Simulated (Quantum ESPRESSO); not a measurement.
# Cr2CdSe4: which magnetic order is lowest, part 3 of 3

Wanted: the moments of Cr2CdSe4 and the energy of each order that was tried.

Quantum ESPRESSO 7.5; PBE with U = 3.5 eV on Cr d (ortho-atomic projectors); plane waves with GBRV 1.5 PBE potentials, no spin-orbit coupling.

So far, absolute magnetization (μB): step 2 (start 1: ferro ++++) 16.1; step 3 (start 2: antiferro ++−−) 15.2; step 4 (start 3: ferri +++−) 15.4; step 6 (the lowest state again, with its states saved) 16.1.

## 7. Projections on atomic orbitals

Level of this step: PBE with U = 3.5 eV on Cr d (ortho-atomic projectors); plane waves with GBRV 1.5 PBE potentials, no spin-orbit coupling, projections on orthogonalised atomic orbitals (Quantum ESPRESSO).

projwfc.x projects the saved states on orthogonalised atomic orbitals of the pseudopotential files.

Log:

```text
[banner, memory and clock lines left out]
Program PROJWFC v.7.5 starts

     [... lines left out ...]
     IMPORTANT: XC functional enforced from input :
     Exchange-correlation= PBE
                           (   1   4   3   4   0   0   0)
     Any further DFT definition will be discarded
     Please, verify this is what you really want

     G-vector sticks info

     Check: negative core charge=   -0.000002

     negative rho (up, down):  2.259E-02 4.097E-02

     Gaussian broadening (read from input): ngauss,degauss=   0    0.010000

     Calling projwave ....

  Problem Sizes
  natomwfc =           90
  nbnd     =           92
  nkstot   =           32
  npwx     =         8972
  nkb      =          252

     Atomic states used for projection
     (read from pseudopotential files):

     state #   1: atom   1 (Cr ), wfc  1 (l=0 m= 1)
     state #   2: atom   1 (Cr ), wfc  2 (l=1 m= 1)
     state #   3: atom   1 (Cr ), wfc  2 (l=1 m= 2)
     state #   4: atom   1 (Cr ), wfc  2 (l=1 m= 3)
     state #   5: atom   1 (Cr ), wfc  3 (l=0 m= 1)
     state #   6: atom   1 (Cr ), wfc  4 (l=2 m= 1)
     state #   7: atom   1 (Cr ), wfc  4 (l=2 m= 2)
     state #   8: atom   1 (Cr ), wfc  4 (l=2 m= 3)
     state #   9: atom   1 (Cr ), wfc  4 (l=2 m= 4)
     state #  10: atom   1 (Cr ), wfc  4 (l=2 m= 5)
     state #  11: atom   2 (Cr ), wfc  1 (l=0 m= 1)
     state #  12: atom   2 (Cr ), wfc  2 (l=1 m= 1)
     state #  13: atom   2 (Cr ), wfc  2 (l=1 m= 2)
     state #  14: atom   2 (Cr ), wfc  2 (l=1 m= 3)
[...]
state #  29: atom   3 (Cr ), wfc  4 (l=2 m= 4)
     state #  30: atom   3 (Cr ), wfc  4 (l=2 m= 5)
     state #  31: atom   4 (Cr ), wfc  1 (l=0 m= 1)
     state #  32: atom   4 (Cr ), wfc  2 (l=1 m= 1)
     state #  33: atom   4 (Cr ), wfc  2 (l=1 m= 2)
     state #  34: atom   4 (Cr ), wfc  2 (l=1 m= 3)
     state #  35: atom   4 (Cr ), wfc  3 (l=0 m= 1)
     state #  36: atom   4 (Cr ), wfc  4 (l=2 m= 1)
     state #  37: atom   4 (Cr ), wfc  4 (l=2 m= 2)
     state #  38: atom   4 (Cr ), wfc  4 (l=2 m= 3)
     state #  39: atom   4 (Cr ), wfc  4 (l=2 m= 4)
     state #  40: atom   4 (Cr ), wfc  4 (l=2 m= 5)
     state #  41: atom   5 (Cd ), wfc  1 (l=2 m= 1)
     state #  42: atom   5 (Cd ), wfc  1 (l=2 m= 2)
     state #  43: atom   5 (Cd ), wfc  1 (l=2 m= 3)
     state #  44: atom   5 (Cd ), wfc  1 (l=2 m= 4)
     state #  45: atom   5 (Cd ), wfc  1 (l=2 m= 5)
     state #  46: atom   5 (Cd ), wfc  2 (l=0 m= 1)
     state #  47: atom   5 (Cd ), wfc  3 (l=1 m= 1)
     state #  48: atom   5 (Cd ), wfc  3 (l=1 m= 2)
     state #  49: atom   5 (Cd ), wfc  3 (l=1 m= 3)
     state #  50: atom   6 (Cd ), wfc  1 (l=2 m= 1)
     state #  51: atom   6 (Cd ), wfc  1 (l=2 m= 2)
     state #  52: atom   6 (Cd ), wfc  1 (l=2 m= 3)
     state #  53: atom   6 (Cd ), wfc  1 (l=2 m= 4)
     state #  54: atom   6 (Cd ), wfc  1 (l=2 m= 5)
     state #  55: atom   6 (Cd ), wfc  2 (l=0 m= 1)
     state #  56: atom   6 (Cd ), wfc  3 (l=1 m= 1)
     state #  57: atom   6 (Cd ), wfc  3 (l=1 m= 2)
     state #  58: atom   6 (Cd ), wfc  3 (l=1 m= 3)
     state #  59: atom   7 (Se ), wfc  1 (l=0 m= 1)
     state #  60: atom   7 (Se ), wfc  2 (l=1 m= 1)
     state #  61: atom   7 (Se ), wfc  2 (l=1 m= 2)
     state #  62: atom   7 (Se ), wfc  2 (l=1 m= 3)
     state #  63: atom   8 (Se ), wfc  1 (l=0 m= 1)
     state #  64: atom   8 (Se ), wfc  2 (l=1 m= 1)
     state #  65: atom   8 (Se ), wfc  2 (l=1 m= 2)
     state #  66: atom   8 (Se ), wfc  2 (l=1 m= 3)
     state #  67: atom   9 (Se ), wfc  1 (l=0 m= 1)
     state #  68: atom   9 (Se ), wfc  2 (l=1 m= 1)
     state #  69: atom   9 (Se ), wfc  2 (l=1 m= 2)
     state #  70: atom   9 (Se ), wfc  2 (l=1 m= 3)
     state #  71: atom  10 (Se ), wfc  1 (l=0 m= 1)
     state #  72: atom  10 (Se ), wfc  2 (l=1 m= 1)
[...]
state #  79: atom  12 (Se ), wfc  1 (l=0 m= 1)
     state #  80: atom  12 (Se ), wfc  2 (l=1 m= 1)
     state #  81: atom  12 (Se ), wfc  2 (l=1 m= 2)
[...]
spin up      =   8.2507, s =  1.3021,
                 spin up      =   8.2507, p =  2.9989, pz=  0.9996, px=  0.9996, py=  0.9996,
                 spin up      =   8.2507, d =  3.9497, dz2=  0.5095, dxz=  0.9769, dyz=  0.9769, dx2-y2=  0.5095, dxy=  0.9769,
                 spin down    =   4.6942, s =  1.2340,
                 spin down    =   4.6942, p =  2.9983, pz=  0.9994, px=  0.9994, py=  0.9994,
                 spin down    =   4.6942, d =  0.4619, dz2=  0.1860, dxz=  0.0299, dyz=  0.0299, dx2-y2=  0.1860, dxy=  0.0299,
                 polarization =   3.5565, s =  0.0682, p =  0.0006, d =  3.4878,
     Atom #   3: total charge =  12.9449, s =  2.5361, p =  5.9972, d =  4.4116,
                 spin up      =   8.2507, s =  1.3021,
                 spin up      =   8.2507, p =  2.9989, pz=  0.9996, px=  0.9996, py=  0.9996,
                 spin up      =   8.2507, d =  3.9497, dz2=  0.5095, dxz=  0.9769, dyz=  0.9769, dx2-y2=  0.5095, dxy=  0.9769,
                 spin down    =   4.6942, s =  1.2340,
                 spin down    =   4.6942, p =  2.9983, pz=  0.9994, px=  0.9994, py=  0.9994,
                 spin down    =   4.6942, d =  0.4619, dz2=  0.1860, dxz=  0.0299, dyz=  0.0299, dx2-y2=  0.1860, dxy=  0.0299,
                 polarization =   3.5565, s =  0.0682, p =  0.0006, d =  3.4878,
     Atom #   4: total charge =  12.9449, s =  2.5361, p =  5.9972, d =  4.4116,
                 spin up      =   8.2507, s =  1.3021,
                 spin up      =   8.2507, p =  2.9989, pz=  0.9996, px=  0.9996, py=  0.9996,
                 spin up      =   8.2507, d =  3.9497, dz2=  0.5095, dxz=  0.9769, dyz=  0.9769, dx2-y2=  0.5095, dxy=  0.9769,
                 spin down    =   4.6942, s =  1.2340,
                 spin down    =   4.6942, p =  2.9983, pz=  0.9994, px=  0.9994, py=  0.9994,
                 spin down    =   4.6942, d =  0.4619, dz2=  0.1860, dxz=  0.0299, dyz=  0.0299, dx2-y2=  0.1860, dxy=  0.0299,
                 polarization =   3.5565, s =  0.0682, p =  0.0006, d =  3.4878,
     Atom #   5: total charge =  12.0201, s =  0.7639, p =  1.3092, d =  9.9470,
                 spin up      =   6.0060, s =  0.3868,
                 spin up      =   6.0060, p =  0.6494, pz=  0.2165, px=  0.2165, py=  0.2165,
                 spin up      =   6.0060, d =  4.9699, dz2=  0.9965, dxz=  0.9923, dyz=  0.9923, dx2-y2=  0.9965, dxy=  0.9923,
                 spin down    =   6.0141, s =  0.3771,
                 spin down    =   6.0141, p =  0.6599, pz=  0.2200, px=  0.2200, py=  0.2200,
                 spin down    =   6.0141, d =  4.9771, dz2=  0.9975, dxz=  0.9940, dyz=  0.9940, dx2-y2=  0.9975, dxy=  0.9940,
                 polarization =  -0.0081, s =  0.0097, p = -0.0105, d = -0.0072,
     Atom #   6: total charge =  12.0201, s =  0.7639, p =  1.3092, d =  9.9470,
                 spin up      =   6.0060, s =  0.3868,
                 spin up      =   6.0060, p =  0.6494, pz=  0.2165, px=  0.2165, py=  0.2165,
                 spin up      =   6.0060, d =  4.9699, dz2=  0.9965, dxz=  0.9923, dyz=  0.9923, dx2-y2=  0.9965, dxy=  0.9923,
                 spin down    =   6.0141, s =  0.3771,
                 spin down    =   6.0141, p =  0.6599, pz=  0.2200, px=  0.2200, py=  0.2200,
                 spin down    =   6.0141, d =  4.9771, dz2=  0.9975, dxz=  0.9940, dyz=  0.9940, dx2-y2=  0.9975, dxy=  0.9940,
                 polarization =  -0.0081, s =  0.0097, p = -0.0105, d = -0.0072,
     Atom #   7: total charge =   6.4333, s =  1.7742, p =  4.6591, d =  0.0000,
                 spin up      =   3.0642, s =  0.8833,
                 spin up      =   3.0642, p =  2.1809, pz=  0.7270, px=  0.7270, py=  0.7270,
                 spin up      =   3.0642, d =  0.0000, dz2=  0.0000, dxz=  0.0000, dyz=  0.0000, dx2-y2=  0.0000, dxy=  0.0000,
                 spin down    =   3.3690, s =  0.8909,
                 spin down    =   3.3690, p =  2.4781, pz=  0.8260, px=  0.8260, py=  0.8260,
                 spin down    =   3.3690, d =  0.0000, dz2=  0.0000, dxz=  0.0000, dyz=  0.0000, dx2-y2=  0.0000, dxy=  0.0000,
                 polarization =  -0.3048, s = -0.0076, p = -0.2972, d =  0.0000,
     Atom #   8: total charge =   6.4333, s =  1.7742, p =  4.6591, d =  0.0000,
                 spin up      =   3.0642, s =  0.8833,
                 spin up      =   3.0642, p =  2.1809, pz=  0.7270, px=  0.7270, py=  0.7270,
                 spin up      =   3.0642, d =  0.0000, dz2=  0.0000, dxz=  0.0000, dyz=  0.0000, dx2-y2=  0.0000, dxy=  0.0000,
                 spin down    =   3.3690, s =  0.8909,
                 spin down    =   3.3690, p =  2.4781, pz=  0.8260, px=  0.8260, py=  0.8260,
                 spin down    =   3.3690, d =  0.0000, dz2=  0.0000, dxz=  0.0000, dyz=  0.0000, dx2-y2=  0.0000, dxy=  0.0000,
                 polarization =  -0.3048, s = -0.0076, p =
```

It took 4.4 s on 4 MPI ranks of Intel Xeon 6975P-C (Granite Rapids), shared host; peak memory 0.74 GiB.

```csv
atom,moment in the sphere (μB),Löwdin moment (μB),Löwdin charge (e)
Cr1,3.151,3.557,12.945
Cr2,3.151,3.557,12.945
Cr3,3.151,3.557,12.945
Cr4,3.151,3.557,12.945
Cd5,-0.009,-0.008,12.020
Cd6,-0.009,-0.008,12.020
Se7,-0.173,-0.305,6.433
Se8,-0.173,-0.305,6.433
Se9,-0.173,-0.305,6.433
Se10,-0.173,-0.305,6.433
Se11,-0.173,-0.305,6.433
Se12,-0.173,-0.305,6.433
Se13,-0.173,-0.305,6.433
Se14,-0.173,-0.305,6.433
```

## 8. Occupations of the corrected shells in the lowest state

Occupations of the Hubbard shells:

```csv
block,type,shell,spin,electrons,occupation numbers
1,Cr,3d,up,3.95,0.509 0.509 0.971 0.980 0.980
1,Cr,3d,down,0.4619,0.029 0.029 0.031 0.186 0.186
2,Cr,3d,up,3.95,0.509 0.509 0.971 0.980 0.980
2,Cr,3d,down,0.4619,0.029 0.029 0.031 0.186 0.186
3,Cr,3d,up,3.95,0.509 0.509 0.971 0.980 0.980
3,Cr,3d,down,0.4619,0.029 0.029 0.031 0.186 0.186
4,Cr,3d,up,3.95,0.509 0.509 0.971 0.980 0.980
4,Cr,3d,down,0.4619,0.029 0.029 0.031 0.186 0.186
```

## 9. Summary of results

```json
{"lowest state found": "ferromagnetic (from ferro ++++)", "largest site moment": "3.15 μB", "next state with moments": "ferrimagnetic, 51.3 meV a seeded atom higher"}
```

What this shows: The largest moment reads 3.15 μB in the sphere and 3.56 μB by Löwdin projection; a site moment hangs on how space is shared out. Only these 3 starts were compared; other wavevectors, canted and longer-period orders were not. Energies are free energies at an electronic temperature of 1160 K, which lowers moments and differences where the moments are itinerant.

[Logs and program files are shortened in this print: banners, set-up blocks, solver, clock and traceback lines can be left out without a mark of their own.]

[Logs are printed without paths, hosts, clocks, repeated set-up lines and the standing remarks that a program may print on its own settings, such as how far it seeks lower states.]

[Hosts, paths, dates, database ids (printed as entryN), source tags and the programs' standing remarks are cut or masked in the printed files.]

[Where a cell is said to come from a database of computed structures, the database is the Materials Project.]
